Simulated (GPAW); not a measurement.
# TaN: optical spectrum from first principles, part 2 of 2

Aim: the dielectric function of TaN, and the optical constants that follow from it.

GPAW 26.7.0; DFT, PBE, plane-wave PAW (GPAW data sets), scalar-relativistic, RPA, optical limit.

So far. Step 2 (Ground state): There are states at the Fermi level within the smearing, so the occupations stay smeared and the carriers get a Drude term.

**4. Dielectric function, RPA**

Transitions between filled and empty bands, summed over the zone, give the optical response, so mesh, band count and broadening shape it.

The induced potential is part of this response.

This step: DFT, PBE, plane-wave PAW (GPAW data sets), scalar-relativistic, RPA, optical limit (GPAW 26.7.0).

The input, df.py:

```python
from gpaw.response.df import DielectricFunction

df = DielectricFunction('full.gpw', frequencies={'type': 'nonlinear', 'domega0': 0.03, 'omega2': 8},
                        ecut=50,
                        eta=0.2,
                        nbands=51,
                        rate=0.05,
                        txt='df.txt')
for direction in ['x', 'z']:
    df.get_dielectric_function(xc='RPA', direction=direction, filename=f'df_{direction}.csv')
```

Launch:

```console
OMP_NUM_THREADS=1 python df.py
```

Numbers of over 12 decimals in the logs are rounded to 6 here.

The program printed:

```text
Using integrator: PointIntegrator
NonLinearFrequencyDescriptor(from 0.000 to 89.005 eV, 530 points)
Nonperiodic BCs:  [False False False]
Using integrator: PointIntegrator
NonLinearFrequencyDescriptor(from 0.000 to 89.005 eV, 530 points)
Nonperiodic BCs:  [False False False]
Using integrator: PointIntegrator

Calculating chi0 body with:
    Ground state adapter containing:
    Number of spins: 1
    Number of kpoints: 1728
    Number of irreducible kpoints: 133
    Number of completely occupied states: 25
    Number of partially occupied states: 30

    Linear response parametrization:
    q_c: [0.0, 0.0, 0.0]
    Number of frequency points: 530
    Planewave cutoff: 50.0
    Number of bands: 51
    Number of planewaves: 57
    Broadening (eta): 0.2

Integrating chi0 body.

Symmetries of q_c:
    Direct symmetries (Uq -> q): 24
    Indirect symmetries (TUq -> q): 0
In total 24 allowed symmetries.

133 groups of equivalent kpoints. 92.303241% reduction.

Integral kind: spectral function

Calculating chi0 optical extensions with:
    Ground state adapter containing:
    Number of spins: 1
    Number of kpoints: 1728
    Number of irreducible kpoints: 133
    Number of completely occupied states: 25
    Number of partially occupied states: 30

    Linear response parametrization:
    Number of frequency points: 530
    Planewave cutoff: 50.0
    Number of bands: 51
    Number of planewaves: 57
    Broadening (eta): 0.2
Integrating chi0 head and wings.

Symmetries of q_c:
    Direct symmetries (Uq -> q): 24
    Indirect symmetries (TUq -> q): 0
In total 24 allowed symmetries.

133 groups of equivalent kpoints. 92.303241% reduction.

Integral kind: spectral function wings

Calculating drude chi0 with:
    Number of frequency points:530
    Plasma frequency decay rate: 0.05 eV

    Ground state adapter containing:
    Number of spins: 1
    Number of kpoints: 1728
    Number of irreducible kpoints: 133
    Number of completely occupied states: 25
    Number of partially occupied states: 30

Symmetries of q_c:
    Direct symmetries (Uq -> q): 24
    Indirect symmetries (TUq -> q): 0
In total 24 allowed symmetries.

133 groups of equivalent kpoints. 92.303241% reduction.

Integral kind: intraband
Plasma frequency:
[[3.03-0.j 0.  +0.j 0.  +0.j]
 [0.  +0.j 3.03-0.j 0.  +0.j]
 [0.  +0.j 0.  +0.j 3.02-0.j]]
```

Run time: 41 s. Hardware: 1 thread of Intel Xeon Platinum 8559C (Emerald Rapids), shared host; peak memory 0.33 GiB.

Some rows of df_x.csv (energy; Re and Im without local fields; Re and Im with them):

```text
0.000000, 3711.737057, -0.000000, 3711.610800, -0.000000
0.460735, -11.677997, 31.901191, -11.851526, 31.969483
0.943989, 9.089316, 21.166429, 8.692032, 20.855675
1.451455, 3.656481, 15.446111, 3.664423, 15.418960
1.984998, 8.895874, 12.023119, 8.763262, 11.856802
2.546682, 7.386706, 14.011890, 7.463441, 13.918748
3.138794, 3.425603, 13.182466, 3.608067, 13.145035
3.763875, 2.992464, 9.726280, 2.908553, 9.870372
4.424758, 3.465186, 9.688080, 3.329956, 9.618222
5.124608, 1.301639, 9.587865, 1.442841, 9.541588
5.866977, 0.405430, 7.627524, 0.338822, 7.873190
6.655862, 0.939138, 6.753640, 0.607209, 6.803867
7.495775, -0.003689, 6.557761, -0.054144, 6.426816
8.391833, 0.440219, 5.744642, 0.348330, 5.670520
9.349861, -0.553963, 6.665679, -0.605185, 6.474644
10.376517, -2.435777, 5.185494, -2.350962, 5.225711
11.479449, -2.795164, 3.038138, -2.828809, 3.139894
12.667487, -1.770319, 1.749185, -1.859198, 1.758314
13.950874, -1.118741, 1.017530, -1.201089, 1.028767
```

The Im ε has structure finer than the step of the table below, so its rows give means over 0.5 eV, whole bins alone (the curve runs from 0.305 to 14.8 eV). Peaks (eV: height): E ∥ x 2.66: 14.1; E ∥ z 0.72: 36.5, 4.42: 14.7.

Sum at mesh points, not converged in k. Table of Im ε by photon energy; means over each step:

| photon energy (eV) | E ∥ x | E ∥ z |
| --- | --- | --- |
| 1.0 | 21.2 | 32.5 |
| 1.5 | 14.8 | 30.4 |
| 2.0 | 11.9 | 18.7 |
| 2.5 | 13.7 | 11.7 |
| 3.0 | 13.4 | 9.49 |
| 3.5 | 11.0 | 10.3 |
| 4.0 | 9.62 | 11.9 |
| 4.5 | 9.72 | 14.0 |
| 5.0 | 9.65 | 10.4 |
| 5.5 | 8.75 | 8.15 |
| 6.0 | 7.62 | 7.64 |
| 6.5 | 6.95 | 8.07 |
| 7.0 | 6.89 | 7.19 |
| 7.5 | 6.46 | 7.73 |
| 8.0 | 5.88 | 7.75 |
| 8.5 | 5.87 | 6.56 |
| 9.0 | 6.30 | 5.12 |
| 9.5 | 6.47 | 4.91 |
| 10.0 | 5.81 | 5.15 |
| 10.5 | 4.99 | 4.32 |
| 11.0 | 4.03 | 4.37 |
| 11.5 | 3.10 | 4.99 |
| 12.0 | 2.27 | 4.21 |
| 12.5 | 1.85 | 2.94 |
| 13.0 | 1.61 | 2.48 |
| 13.5 | 1.30 | 1.77 |
| 14.0 | 1.02 | 1.49 |
| 14.5 | 0.897 | 1.50 |

Values under 1 per cm are given as 1; sum at mesh points, not converged in k. Table of absorption coefficient by photon energy:

| photon energy (eV) | E ∥ x (1/cm) | E ∥ z (1/cm) |
| --- | --- | --- |
| 0.492 | 2.2e5 | 1.4e5 |
| 1.010 | 2.7e5 | 3.1e5 |
| 1.486 | 3.6e5 | 5.4e5 |
| 1.985 | 3.5e5 | 6.5e5 |
| 2.508 | 5.1e5 | 5.8e5 |
| 3.018 | 6.8e5 | 5.2e5 |
| 3.510 | 7.3e5 | 6.0e5 |
| 3.980 | 7.5e5 | 7.6e5 |
| 4.516 | 8.6e5 | 1.2e6 |
| 4.981 | 1.0e6 | 1.2e6 |
| 5.515 | 1.1e6 | 1.1e6 |
| 6.021 | 1.1e6 | 1.1e6 |
| 6.494 | 1.2e6 | 1.3e6 |
| 6.985 | 1.3e6 | 1.3e6 |
| 7.496 | 1.4e6 | 1.4e6 |
| 8.026 | 1.4e6 | 1.7e6 |
| 8.516 | 1.4e6 | 1.8e6 |
| 9.023 | 1.6e6 | 1.7e6 |
| 9.483 | 1.8e6 | 1.6e6 |
| 10.026 | 2.1e6 | 1.9e6 |
| 10.519 | 2.2e6 | 1.8e6 |
| 11.029 | 2.2e6 | 1.8e6 |
| 11.479 | 2.2e6 | 2.2e6 |
| 12.023 | 2.1e6 | 2.4e6 |
| 12.504 | 1.9e6 | 2.3e6 |
| 13.000 | 1.9e6 | 2.2e6 |
| 13.512 | 1.8e6 | 2.1e6 |
| 14.040 | 1.6e6 | 1.8e6 |
| 14.493 | 1.5e6 | 1.7e6 |

Sum at mesh points, not converged in k. Table of loss function −Im 1/ε at q → 0 by energy loss; read off at these points:

| energy loss (eV) | E ∥ x | E ∥ z |
| --- | --- | --- |
| 0.5 | 0.0316 | 0.0287 |
| 1.0 | 0.0400 | 0.0251 |
| 1.5 | 0.0647 | 0.0316 |
| 2.0 | 0.0543 | 0.0546 |
| 2.5 | 0.0552 | 0.0870 |
| 3.0 | 0.0659 | 0.0900 |
| 3.5 | 0.0863 | 0.0706 |
| 4.0 | 0.0937 | 0.0684 |
| 4.5 | 0.0923 | 0.0675 |
| 5.0 | 0.0986 | 0.0956 |
| 5.5 | 0.113 | 0.123 |
| 6.0 | 0.132 | 0.131 |
| 6.5 | 0.143 | 0.120 |
| 7.0 | 0.142 | 0.142 |
| 7.5 | 0.156 | 0.126 |
| 8.0 | 0.170 | 0.125 |
| 8.5 | 0.170 | 0.142 |
| 9.0 | 0.159 | 0.176 |
| 9.5 | 0.151 | 0.203 |
| 10.0 | 0.154 | 0.177 |
| 10.5 | 0.159 | 0.215 |
| 11.0 | 0.166 | 0.225 |
| 11.5 | 0.176 | 0.179 |
| 12.0 | 0.203 | 0.169 |
| 12.5 | 0.251 | 0.194 |
| 13.0 | 0.295 | 0.223 |
| 13.5 | 0.321 | 0.245 |
| 14.0 | 0.426 | 0.356 |
| 14.5 | 0.570 | 0.468 |

Sum at mesh points, not converged in k. Table of Im ε, E ∥ x by photon energy; read off at these points:

| photon energy (eV) | without local fields | with local fields |
| --- | --- | --- |
| 0.50 | 29.7 | 29.7 |
| 1.00 | 21.7 | 21.3 |
| 1.50 | 14.4 | 14.4 |
| 2.00 | 12.1 | 11.9 |
| 2.50 | 13.9 | 13.8 |
| 2.66 | 14.1 | 14.1 |
| 3.00 | 13.7 | 13.6 |
| 3.50 | 10.7 | 10.9 |
| 4.00 | 9.56 | 9.63 |
| 4.50 | 9.86 | 9.77 |
| 5.00 | 9.88 | 9.77 |
| 5.50 | 8.58 | 8.75 |
| 6.00 | 7.30 | 7.53 |
| 6.50 | 6.81 | 6.93 |
| 7.00 | 7.10 | 6.95 |
| 7.50 | 6.55 | 6.42 |
| 8.00 | 5.98 | 5.87 |
| 8.50 | 5.94 | 5.84 |
| 9.00 | 6.39 | 6.29 |
| 9.50 | 6.70 | 6.49 |
| 10.00 | 5.82 | 5.78 |
| 10.50 | 4.98 | 5.03 |
| 11.00 | 3.94 | 4.03 |
| 11.50 | 3.00 | 3.10 |
| 12.00 | 2.20 | 2.25 |
| 12.50 | 1.82 | 1.84 |
| 13.00 | 1.61 | 1.61 |
| 13.50 | 1.29 | 1.30 |
| 14.00 | 1.000 | 1.01 |
| 14.50 | 0.886 | 0.905 |

Sum at mesh points, not converged in k. The reflectivity at normal incidence by photon energy; read off at these points:

| photon energy (eV) | E ∥ x (%) | E ∥ z (%) |
| --- | --- | --- |
| 0.500 | 64.6 | 53.8 |
| 0.750 | 52.9 | 58.6 |
| 1.000 | 50.2 | 55.9 |
| 1.250 | 50.5 | 58.2 |
| 1.500 | 44.4 | 58.0 |
| 1.750 | 38.1 | 57.9 |
| 2.000 | 39.4 | 54.2 |
| 2.250 | 40.9 | 48.6 |
| 2.500 | 42.0 | 42.8 |
| 2.750 | 42.6 | 38.3 |
| 3.000 | 42.7 | 35.1 |
| 3.098 | 42.8 | 35.1 |
| 3.250 | 42.0 | 35.2 |
| 3.500 | 39.5 | 36.6 |
| 3.750 | 37.6 | 38.5 |
| 4.000 | 36.7 | 39.2 |
| 4.250 | 36.2 | 42.2 |
| 4.500 | 36.9 | 46.0 |
| 4.700 | 37.8 | 46.7 |
| 4.750 | 37.8 | 46.6 |
| 5.000 | 38.4 | 45.0 |
| 5.077 | 38.7 | 44.0 |
| 5.250 | 38.3 | 40.9 |
| 5.500 | 37.9 | 37.5 |
| 5.750 | 37.9 | 37.0 |
| 6.000 | 36.3 | 35.6 |
| 6.250 | 35.3 | 34.6 |
| 6.500 | 34.5 | 37.0 |
| 6.750 | 33.7 | 37.9 |
| 7.000 | 34.1 | 35.7 |
| 7.250 | 35.5 | 34.1 |
| 7.323 | 35.5 | 34.1 |
| 7.500 | 35.1 | 35.7 |
| 7.750 | 34.2 | 39.2 |
| 8.000 | 33.5 | 41.9 |
| 8.250 | 32.3 | 41.3 |
| 8.500 | 31.7 | 41.8 |
| 8.750 | 33.5 | 42.8 |
| 9.000 | 34.4 | 40.7 |
| 9.250 | 36.4 | 36.5 |
| 9.500 | 38.3 | 33.8 |
| 9.750 | 41.1 | 35.7 |
| 10.000 | 42.8 | 38.9 |
| 10.250 | 43.5 | 39.1 |
| 10.500 | 45.3 | 36.8 |
| 10.750 | 47.1 | 35.2 |
| 11.000 | 48.7 | 33.5 |
| 11.250 | 49.8 | 34.6 |
| 11.500 | 51.7 | 39.5 |
| 11.750 | 53.0 | 43.2 |
| 11.944 | 53.3 | 45.7 |
| 12.000 | 53.2 | 46.7 |
| 12.250 | 52.0 | 50.4 |
| 12.500 | 51.1 | 50.5 |
| 12.750 | 49.8 | 48.5 |
| 13.000 | 49.2 | 48.7 |
| 13.250 | 49.4 | 52.3 |
| 13.425 | 50.5 | 53.5 |
| 13.500 | 51.0 | 52.9 |
| 13.599 | 51.4 | 51.8 |
| 13.750 | 50.9 | 49.7 |
| 14.000 | 49.0 | 45.9 |
| 14.250 | 45.9 | 41.4 |
| 14.500 | 44.2 | 37.5 |
| 14.750 | 41.9 | 33.8 |

Optical constants at common wavelengths, from n + ik = √ε:

| wavelength (nm) | n x | k x | R (%) x | 1/α x | n z | k z | R (%) z | 1/α z |
| --- | --- | --- | --- | --- | --- | --- | --- | --- |
| 800 | 3.03 | 2.225 | 42.8 | 29 nm | 4.15 | 3.634 | 58.2 | 18 nm |
| 633 | 3.41 | 1.718 | 39.1 | 29 nm | 2.94 | 3.270 | 55.1 | 15 nm |
| 532 | 3.47 | 1.907 | 41.2 | 22 nm | 2.57 | 2.574 | 46.9 | 16 nm |
| 405 | 3.03 | 2.225 | 42.8 | 14 nm | 2.73 | 1.702 | 35.1 | 19 nm |
| 365 | 2.69 | 2.113 | 40.5 | 14 nm | 2.94 | 1.646 | 35.5 | 18 nm |
| 248 | 2.44 | 2.005 | 38.4 | 9.8 nm | 2.17 | 2.392 | 45.0 | 8.3 nm |
| 193 | 1.95 | 1.805 | 34.8 | 8.5 nm | 2.16 | 1.895 | 36.4 | 8.1 nm |

A polished face would reflect 45 % of daylight and look light grey (CIE x = 0.324, y = 0.340 under D65).

**5. Summary of results**

In words: At this level (PBE, RPA) TaN is a metal. The mesh is too coarse to trust the carriers' weight, the reflectivity or the colour to better than tens of per cent. A polished face would reflect 45 % of daylight and look light grey (CIE x = 0.324, y = 0.340 under D65). The carriers' damping of 0.05 eV is typed, not computed; it shapes the response at the lowest energies. Spin-orbit coupling is left out although heavy atoms are present. The curves end at 15 eV, about where the summed bands run out. In this version of GPAW the matrix elements of the optical limit are incomplete, which can lower ε − 1 by up to a tenth where first-row anions or d states rule, and shift it by more in d metals. GPAW's carrier term has the form −ωp²/(ω + i·rate)², which damps like twice the rate and fails at low energy, so the curves leave the lowest energies out. The sum runs over mesh points 0.18 Å⁻¹ apart with no interpolation, so peaks are partly noise of the mesh, and the Drude plasma energy, a sum over the Fermi surface, isn't converged.

[Machine, clock and banner lines and Python warnings are left out of the logs.]

[Logs are printed without paths, hosts, clocks, repeated set-up lines and the standing remarks that a program may print on its own settings, such as how far it seeks lower states.]

[Hosts, paths, dates, database ids (printed as entryN), source tags and the programs' standing remarks are cut or masked in the printed files.]
